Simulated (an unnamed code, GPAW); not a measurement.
# Optical response of a layer of ZnF2 (model structure), part 2 of 2

Wanted: the polarisability per area and the absorbance of a ZnF2 (model structure) sheet. The cell was made here by substitution or stacking, whether or not such a phase is known. The cell is first relaxed with the unnamed code.

GPAW 26.7.0; DFT, PBE, plane-wave PAW (GPAW data sets), scalar-relativistic, RPA, optical limit.

So far: The starting structure; Relaxation.

## Step 3: Ground state

First the ground state: is it a metal or has it a gap?

This step: DFT, PBE, plane-wave PAW (GPAW data sets), scalar-relativistic, ground state (GPAW 26.7.0).

The cell differs from the one that the last finished run ended in (c 27.809 → 18.668 Å).

Contents of gs.py:

```python
from ase import Atoms
from ase.dft.bandgap import bandgap
from gpaw import GPAW, PW, FermiDirac

atoms = Atoms(['Zn', 'F', 'F'],
              cell=[[3.405888391000, 0.000000000000, 0.000000000000],
                    [0.000000000000, 3.405888391000, 0.000000000000],
                    [0.000000000000, 0.000000000000, 18.667500000000]],
              scaled_positions=[[1.000000000000, 0.000000000000, 0.500000000000],
                                [0.500000000000, 1.000000000000, 0.549157149200],
                                [1.000000000000, 0.500000000000, 0.450842850800]],
              pbc=[True, True, False])
atoms.calc = GPAW(mode=PW(500), xc='PBE', kpts={'size': (7, 7, 1), 'gamma': True},
                  occupations=FermiDirac(0.05), maxiter=150, txt='gs.txt')
print('energy (eV)', atoms.get_potential_energy())
print('Fermi level (eV)', atoms.calc.get_fermi_level())
print('valence electrons', atoms.calc.get_number_of_electrons())
print('gap (eV)', bandgap(atoms.calc, output=None)[0])
print('direct gap (eV)', bandgap(atoms.calc, direct=True, output=None)[0])
atoms.calc.write('gs.gpw')
```

Launch:

```sh
$ OMP_NUM_THREADS=1 python gs.py
```

Numbers of over 12 decimals in the logs are rounded to 6 here.

Log:

```text
__  _  _
 | _ |_)|_||  |
 |__||  | ||/\| - 26.7.0

Versions:
  Python: 3.12.14
  ASE:    3.29.0
  Numpy:  2.5.5
  Scipy:  1.18.1
  Libxc:  7.0.0

Input parameters:
  mode=PW(ecut=500.0),
  kpts=MonkhorstPack(size=(7, 7, 1), gamma=True),
  maxiter=150,
  occupations=Occupations(name='fermi-dirac', width=0.05, fixmagmom=False),
  xc=XC(name='PBE')

Diagonalizing LCAO Hamiltonian
Converting LCAO to pw mode
   .-------.
  /|       |
 * |       |
 | |       |
 | |       |
 | |       |
 | |       |
 | |       |
 | |       |
 | |       |
 | |       |
 | |       |
 | | F     |
 Zn|       |
 |F|       |
 | |       |
 | |       |
 | |       |
 | |       |
 | |       |
 | |       |
 | |       |
 | |       |
 | .-------.
 |/       /
 *-------*

Atoms  # Å, Bohr magnetons
|   | symbol |        x |        y |         z |    initial magnetic moments |
| 0 |     Zn | 3.405888 | 0.000000 |  9.333750 | ( 0.0000,  0.0000,  0.0000) |
| 1 |      F | 1.702944 | 3.405888 | 10.251391 | ( 0.0000,  0.0000,  0.0000) |
| 2 |      F | 3.405888 | 1.702944 |  8.416109 | ( 0.0000,  0.0000,  0.0000) |

Unit cell  # Å
| periodic |        x |        y |         z |   lengths |    angles |
|      yes | 3.405888 | 0.000000 |  0.000000 |  3.405888 | 90.000000 |
|      yes | 0.000000 | 3.405888 |  0.000000 |  3.405888 | 90.000000 |
|       no | 0.000000 | 0.000000 | 18.667500 | 18.667500 | 90.000000 |

Number of symmetries: 8
Symmetry operations  # r_c * U_cc + t_c -> r_c
|   | kind |            matrix            |
| 0 |  E   |  1, 0, 0,  0, 1, 0,  0, 0, 1 |
| 1 |  σ   |  1, 0, 0,  0,-1, 0,  0, 0, 1 |
| 2 |  C2  |  0, 1, 0,  1, 0, 0,  0, 0,-1 |
| 3 |  S4  |  0, 1, 0, -1, 0, 0,  0, 0,-1 |
| 4 |  S4  |  0,-1, 0,  1, 0, 0,  0, 0,-1 |
| 5 |  C2  |  0,-1, 0, -1, 0, 0,  0, 0,-1 |
| 6 |  σ   | -1, 0, 0,  0, 1, 0,  0, 0, 1 |
| 7 |  C2  | -1, 0, 0,  0,-1, 0,  0, 0, 1 |

BZ-sampling:
  Number of BZ points: 49
  Number of IBZ points: 10

  Monkhorst-Pack size: [7, 7, 1]
  Monkhorst-Pack shift: [0, 0, 0]

K-points  # in reciprocal-cell coordinates
|   |                                coordinates |     weight |
| 0 | (  0.00000000,   0.00000000,   0.00000000) | 0.02040816 |
| 1 | (  0.14285714,   0.00000000,   0.00000000) | 0.08163265 |
| 2 | (  0.14285714,   0.14285714,   0.00000000) | 0.08163265 |
| 3 | (  0.28571429,   0.00000000,   0.00000000) | 0.08163265 |
| 4 | (  0.28571429,   0.14285714,   0.00000000) | 0.16326531 |
| 5 | (  0.28571429,   0.28571429,   0.00000000) | 0.08163265 |
| 6 | (  0.42857143,   0.00000000,   0.00000000) | 0.08163265 |
| 7 | (  0.42857143,   0.14285714,   0.00000000) | 0.16326531 |
| 8 | (  0.42857143,   0.28571429,   0.00000000) | 0.16326531 |
| 9 | (  0.42857143,   0.42857143,   0.00000000) | 0.08163265 |

Plane wave coefficients: 5518
Cutoff: 500.0 eV

Spin-components: 1 (collinear spins)
Bands:           17
Projectors:      16
Spin-degeneracy: 2
Datatype:        complex128

Parallelization:
  kpt:    1
  domain: 1
  band:   1

Density:
  Valence electrons: 26.0
  Components: 1
  Grid points: [18 18 98]
  Charge: 0.0  # |e|

Potential:
  Grid points: [18 18 98]

species:
  Zn:
    name:    Zinc
    id:
    Z:       30.0
    valence: 12
    core:    18
    charge:  0.0  # [|e|]
    compensation charges:
      type: gauss
      rc: 0.37  # [Å]
      lmax: 2
    cutoffs:
      filter: 2.14  # [Å]
      core: 2.28  # [Å]
    projectors
    | kind |    occ | energy [eV] | rcut [Å] |
    |   4s |  2.000 |      -5.977 |    1.286 |
    |   4p |  0.000 |      -1.117 |    1.270 |
    |   3d | 10.000 |     -10.142 |    1.180 |
    |    s |        |      21.234 |    1.286 |
    |    p |        |      26.095 |    1.270 |
    |    d |        |      17.070 |    1.180 |

    Using partial waves for Zn as LCAO basis

  F:
    name:    Fluorine
    id:
    Z:       9.0
    valence: 7
    core:    2
    charge:  0.0  # [|e|]
    compensation charges:
      type: gauss
      rc: 0.20  # [Å]
      lmax: 2
    cutoffs:
      filter: 1.14  # [Å]
      core: 0.74  # [Å]
    projectors
    | kind |    occ | energy [eV] | rcut [Å] |
    |   2s |  2.000 |     -29.898 |    0.635 |
    |   2p |  5.000 |     -11.110 |    0.635 |
    |    s |        |      -2.687 |    0.635 |
    |    p |        |      16.102 |    0.635 |
    |    d |        |       0.000 |    0.635 |

    Using partial waves for F as LCAO basis

Reference energy: -54289.488223  # eV

eigensolver:
  PPCG
  Converge bands: occupied
  niter=2

density mixing:
  MSR1-Mixer
  Pratt-step length: 0.05
  Maximum mixing coefficient: 0.75
  Old densities: 10
  SVD Regularization: 0.005
  Good broyden scale: 1.0
  Trust region scale: 1.0
  Backstep threshold: 4.0
  History deletion threshold: 6.0
  Fourier metric: weight=20.0, sigma=0.015

occupation numbers:
  Fermi-Dirac:
    width: 0.0500  # eV

poisson solver:
  ecut: 4000.0  # eV

xc functional:
  name: PBE with 2 nearest neighbor stencil

convergence criteria:
- Maximum [total energy] change in last 3 cyles: 0.0005 eV / valence electron
- Maximum integral of absolute [dens]ity change: 0.0001 electrons / valence electron
- Maximum integral of absolute [eigenst]ate change: 4e-08 eV^2 / valence electron
maximum number of iterations: 150

SCF iterations
|iter     |      energy | eigst |  dens |
|iter:   1||  -12.618660 | -0.09 |       |
|iter:   2||  -12.218970 | -1.04 | -1.06 |
|iter:   3||  -11.040243 | +0.01 | -1.11 |
|iter:   4||  -11.026158 | -2.43 | -1.56 |
|iter:   5||  -11.025283 | -2.65 | -1.87 |
|iter:   6||  -11.025638c| -4.16 | -2.80 |
|iter:   7||  -11.025675c| -4.99 | -3.32 |
|iter:   8||  -11.025677c| -5.99 | -3.82 |
|iter:   9||  -11.025678c| -6.84 | -4.44c|
|iter:  10||  -11.025678c| -7.68c| -5.16c|

Converged in 10 steps
Energy contributions relative to reference atoms: (reference = -54289.488223)

Energy contributions:
  Kinetic:          26.868305
  Coulomb:         -24.193235
  Zero:              0.462654
  External:          0.000000
  Xc:              -14.163402
  Entropy:          -0.000000
  Spinorbit:         0.000000
  ----------------------------
  Free energy:     -11.025678
  Extrapolated:    -11.025678

dipole moment: (-16.408503, -16.408503, 0.000003)  # |e|*Ang

Fermi level: -5.099
Eigenvalues  # (at kpt = [0.000, 0.000, 0.000])
| band index |      eig [eV] | occ [0-2] |
|          0 |       -27.816 |     2.000 |
|        ... |               |           |
|          5 |       -10.868 |     2.000 |
|          6 |        -9.926 |     2.000 |
|          7 |        -8.781 |     2.000 |
|          8 |        -8.781 |     2.000 |
|          9 |        -8.627 |     2.000 |
|         10 |        -7.400 |     2.000 |
|         11 |        -7.400 |     2.000 |
|         12 |        -7.314 |     2.000 |
|         13 |        -2.787 |     0.000 |
|         14 |         0.234 |     0.000 |
|         15 |         1.321 |     0.000 |
|         16 |         1.959 |     0.000 |

Gap: 4.418 eV
Transition (v -> c):
  (s=0, k=2, n=12, [0.14, 0.14, 0.00]) -> (s=0, k=0, n=13, [0.00, 0.00, 0.00])
Direct/indirect transitions are different
Direct gap: 4.527 eV
Transition at: (s=0, k=0, n=12, [0.00, 0.00, 0.00])
vacuum-level: 1.510  # V

--- standard output ---
energy (eV) -11.025678
Fermi level (eV) -5.099313
valence electrons 26.0
gap (eV) 4.417551
direct gap (eV) 4.526992
```

Numbers from this step:

```
energy                 : -11.03 eV
Fermi energy           : -5.099 eV
gap on the k-mesh      : 4.418 eV
direct gap on the mesh : 4.527 eV
electrons              : 26
```

There is a gap, 4.42 eV on this mesh (points off the mesh can give less), so no carriers' term is needed.

## Step 4: Bands for the response

At the fixed density, many empty bands are solved on the mesh of the response, since the spectrum sums over them.

This step: DFT, PBE, plane-wave PAW (GPAW data sets), scalar-relativistic, bands at fixed density (GPAW 26.7.0).

Contents of nscf.py:

```python
from ase.dft.bandgap import bandgap
from gpaw import GPAW, FermiDirac

calc = GPAW('gs.gpw').fixed_density(kpts={'size': (17, 17, 1), 'gamma': True}, nbands=56, convergence={'bands': 50},
                                    occupations=FermiDirac(0.001), txt='nscf.txt')
print('gap (eV)', bandgap(calc, output=None)[0])
print('direct gap (eV)', bandgap(calc, direct=True, output=None)[0])
print('top band over the Fermi level (eV)', min(calc.get_eigenvalues(kpt=k)[49] for k in range(len(calc.get_ibz_k_points()))) - calc.get_fermi_level())
calc.write('full.gpw', mode='all')
```

Launch:

```sh
$ OMP_NUM_THREADS=1 python nscf.py
```

Log:

```text
Diagonalizing LCAO Hamiltonian
Converting LCAO to pw mode
convergence criteria:
- Maximum integral of absolute [eigenst]ate change: 4e-08 eV^2 / valence electron
maximum number of iterations: 150

SCF iterations
|iter     |      energy | eigst |  dens |
|iter:   1||             | +3.76 |       |
|iter:   2||             | +2.56 |       |
|iter:   3||             | +1.93 |       |
|iter:   4||             | +1.05 |       |
|iter:   5||             | +0.41 |       |
|iter:   6||             | -0.56 |       |
|iter:   7||             | -1.22 |       |
|iter:   8||             | -2.13 |       |
|iter:   9||             | -2.78 |       |
|iter:  10||             | -3.61 |       |
|iter:  11||             | -4.10 |       |
|iter:  12||             | -4.77 |       |
|iter:  13||             | -5.22 |       |
|iter:  14||             | -5.84 |       |
|iter:  15||             | -6.33 |       |
|iter:  16||             | -6.97 |       |
|iter:  17||             | -7.35 |       |
|iter:  18||             | -7.70c|       |
SCF steps: 18
  __  _  _
 | _ |_)|_||  |
 |__||  | ||/\| - 26.7.0

Versions:
  Python: 3.12.14
  ASE:    3.29.0
  Numpy:  2.5.5
  Scipy:  1.18.1
  Libxc:  7.0.0

Input parameters:
  mode=PW(ecut=500.0),
  convergence={'bands': 50},
  gpts=array([18, 18, 98]),
  kpts=MonkhorstPack(size=(17, 17, 1), gamma=True),
  maxiter=150,
  nbands=56,
  occupations=Occupations(name='fermi-dirac', width=0.001, fixmagmom=False),
  parallel={},
  xc=XC(name='PBE')

--- standard output ---
gap (eV) 4.418450
direct gap (eV) 4.526992
top band over the Fermi level (eV) 21.004534
```

## Step 5: Dielectric function, RPA

Local fields let the induced charge screen the field inside the cell, which as a rule lowers ε, most along directions where the density is uneven.

This step: DFT, PBE, plane-wave PAW (GPAW data sets), scalar-relativistic, RPA, optical limit (GPAW 26.7.0).

Contents of df.py:

```python
from gpaw.response.df import DielectricFunction

df = DielectricFunction('full.gpw', frequencies={'type': 'nonlinear', 'domega0': 0.03, 'omega2': 8},
                        ecut=60,
                        eta=0.1,
                        nbands=50,
                        truncation='2D',
                        txt='df.txt')
for direction in ['x', 'z']:
    df.get_polarizability(xc='RPA', direction=direction, filename=f'df_{direction}.csv')
```

Launch:

```sh
$ OMP_NUM_THREADS=1 python df.py
```

Log:

```text
Using integrator: PointIntegrator
NonLinearFrequencyDescriptor(from 0.000 to 46.898 eV, 457 points)
Nonperiodic BCs:  [False False  True]
Using integrator: PointIntegrator
NonLinearFrequencyDescriptor(from 0.000 to 46.898 eV, 457 points)
Nonperiodic BCs:  [False False  True]

Calculating chi0 body with:
    Ground state adapter containing:
    Number of spins: 1
    Number of kpoints: 289
    Number of irreducible kpoints: 45
    Number of completely occupied states: 13
    Number of partially occupied states: 13

    Linear response parametrization:
    q_c: [0.0, 0.0, 0.0]
    Number of frequency points: 457
    Planewave cutoff: 60.0
    Number of bands: 50
    Number of planewaves: 211
    Broadening (eta): 0.1

Integrating chi0 body.

Symmetries of q_c:
    Direct symmetries (Uq -> q): 8
    Indirect symmetries (TUq -> q): 8
In total 16 allowed symmetries.

45 groups of equivalent kpoints. 84.429066% reduction.

Integral kind: spectral function

Calculating chi0 optical extensions with:
    Ground state adapter containing:
    Number of spins: 1
    Number of kpoints: 289
    Number of irreducible kpoints: 45
    Number of completely occupied states: 13
    Number of partially occupied states: 13

    Linear response parametrization:
    Number of frequency points: 457
    Planewave cutoff: 60.0
    Number of bands: 50
    Number of planewaves: 211
    Broadening (eta): 0.1
Integrating chi0 head and wings.

Symmetries of q_c:
    Direct symmetries (Uq -> q): 8
    Indirect symmetries (TUq -> q): 8
In total 16 allowed symmetries.

45 groups of equivalent kpoints. 84.429066% reduction.

Integral kind: spectral function wings
```

This step gave:

| Quantity | Value |
| --- | --- |
| static polarisability along x | 0.3565 Å |

Some rows of df_x.csv (energy; Re and Im without local fields; Re and Im with them):

```text
0.000000, 0.369108, 0.000000, 0.356503, 0.000000
0.429336, 0.370062, 0.000447, 0.357432, 0.000435
0.878195, 0.373158, 0.000942, 0.360450, 0.000918
1.347938, 0.378918, 0.001529, 0.366067, 0.001492
1.840057, 0.388216, 0.002286, 0.375142, 0.002233
2.356191, 0.402613, 0.003369, 0.389209, 0.003294
2.898142, 0.425227, 0.005160, 0.411338, 0.005053
3.467895, 0.463661, 0.008926, 0.449012, 0.008755
4.067647, 0.545837, 0.022460, 0.529612, 0.022005
4.699832, 0.686799, 0.343650, 0.672427, 0.333632
5.367152, 0.356315, 0.346317, 0.345107, 0.349321
6.072622, 0.364044, 0.281759, 0.348760, 0.285084
6.819608, 0.363695, 0.244262, 0.339855, 0.249265
7.611886, 0.424298, 0.280144, 0.392203, 0.280026
8.453705, 0.371639, 0.260091, 0.310219, 0.251964
9.349861, 0.333448, 0.518142, 0.309836, 0.451941
10.305790, 0.263720, 0.457060, 0.254233, 0.400581
11.327680, 0.090642, 0.499551, 0.121675, 0.471102
12.422601, 0.085594, 0.403813, 0.082483, 0.392248
13.598673, 0.074473, 0.371697, 0.063239, 0.343321
14.865263, 0.062833, 0.479474, 0.080678, 0.417173
```

Values under the direct gap are tails of Lorentzian lines. Table of absorbance of the free sheet, E ∥ x by photon energy; read off at these points:

photon energy (eV), absorbance of the free sheet, E ∥ x (%) and a bar:
```
     0.50       0.00 
     1.00       0.00 
     1.50       0.00 
     2.00       0.00 
     2.50       0.01 
     3.00       0.01 
     3.50       0.02 
     4.00       0.05 
     4.50       0.36 ###
     5.00       1.19 ##########
     5.32       1.22 ##########
     5.50       0.98 ########
     6.00       0.97 ########
     6.50       0.98 ########
     7.00       1.07 #########
     7.50       1.22 ##########
     7.91       1.79 ###############
     8.00       1.66 ##############
     8.50       1.30 ###########
     9.00       2.10 #################
     9.42       2.64 ######################
     9.50       2.57 #####################
    10.00       2.40 ####################
    10.50       2.39 ###################
    11.00       3.54 #############################
    11.10       3.68 ##############################
    11.50       3.39 ############################
    12.00       2.93 ########################
    12.50       3.10 #########################
    12.59       3.21 ##########################
    13.00       3.02 #########################
    13.50       2.75 ######################
    14.00       2.90 ########################
    14.50       3.49 ############################
```

The Im polarisability per area has structure finer than the step of the table below, so its rows give means over 0.5 eV, whole bins alone (the curve runs from 0 to 15.0 eV). Peaks (eV: height): E ∥ x 4.79: 0.387, 7.91: 0.363, 9.42: 0.453, 11.10: 0.541; E ∥ z 7.50: 0.0614, 8.45: 0.0544, 13.25: 0.139, 14.22: 0.134.

Values under the direct gap are tails of Lorentzian lines. Im polarisability per area against photon energy; means over each step:

```tsv
photon energy (eV)	E ∥ x (Å)	E ∥ z (Å)
0.5	5.1e-4	8.1e-5
1.0	0.00106	1.7e-4
1.5	0.00171	2.6e-4
2.0	0.00253	3.7e-4
2.5	0.00370	5.2e-4
3.0	0.00558	7.3e-4
3.5	0.00931	0.00112
4.0	0.0207	0.00220
4.5	0.160	0.0138
5.0	0.368	0.0300
5.5	0.324	0.0333
6.0	0.271	0.0343
6.5	0.241	0.0353
7.0	0.236	0.0398
7.5	0.279	0.0478
8.0	0.317	0.0436
8.5	0.259	0.0459
9.0	0.369	0.0409
9.5	0.425	0.0383
10.0	0.387	0.0332
10.5	0.402	0.0325
11.0	0.505	0.0343
11.5	0.473	0.0416
12.0	0.404	0.0666
12.5	0.397	0.0867
13.0	0.371	0.120
13.5	0.337	0.127
14.0	0.337	0.122
14.5	0.383	0.121
```

The Re polarisability per area by photon energy:

```tsv
photon energy (eV)	E ∥ x (Å)	E ∥ z (Å)
0.0	0.356	0.143
0.5	0.358	0.144
1.0	0.362	0.144
1.5	0.368	0.145
2.0	0.379	0.147
2.5	0.394	0.149
3.0	0.417	0.152
3.5	0.452	0.157
4.0	0.516	0.164
4.5	0.697	0.181
5.0	0.486	0.173
5.5	0.366	0.167
6.0	0.359	0.166
6.5	0.333	0.164
7.0	0.329	0.164
7.5	0.356	0.158
8.0	0.269	0.147
8.5	0.321	0.144
9.0	0.403	0.149
9.5	0.248	0.153
10.0	0.223	0.156
10.5	0.262	0.171
11.0	0.223	0.183
11.5	0.101	0.203
12.0	0.0383	0.222
12.5	0.0793	0.216
13.0	0.0415	0.213
13.5	0.0573	0.179
14.0	0.0685	0.186
14.5	0.0613	0.171
```

## Step 6: What came out

* static polarisability along x: 0.357 Å

In words: At this level (PBE, RPA) the ZnF2 sheet has a static in-plane polarisability of 0.36 Å and absorbs 0.0 % of green light at normal incidence. On the mesh the gap is 4.42 eV and the least direct gap 4.53 eV, so on this mesh the band edges lie at different points. Excitons and phonon-assisted transitions are missing; PBE gaps are as a rule too small, which pulls the onset down and the polarisability up. The sum runs over mesh points, so small or evenly spaced maxima can still be ripples of the mesh. GPAW gives the polarisability directly, with the Coulomb interaction cut off across the sheet. In this version of GPAW the matrix elements of the optical limit are incomplete, which can lower ε − 1 by up to a tenth where first-row anions or d states rule, and shift it by more in d metals. Besides steps told in other documents, this task had 1 run with a known fault of program or setting; those not told in a step above aren't shown.

[Machine, clock and banner lines and Python warnings are left out of the logs.]

[Logs are printed without paths, hosts, clocks, repeated set-up lines and the standing remarks that a program may print on its own settings, such as how far it seeks lower states.]

[Hosts, paths, dates, database ids (printed as entryN), source tags and the programs' standing remarks are cut or masked in the printed files.]
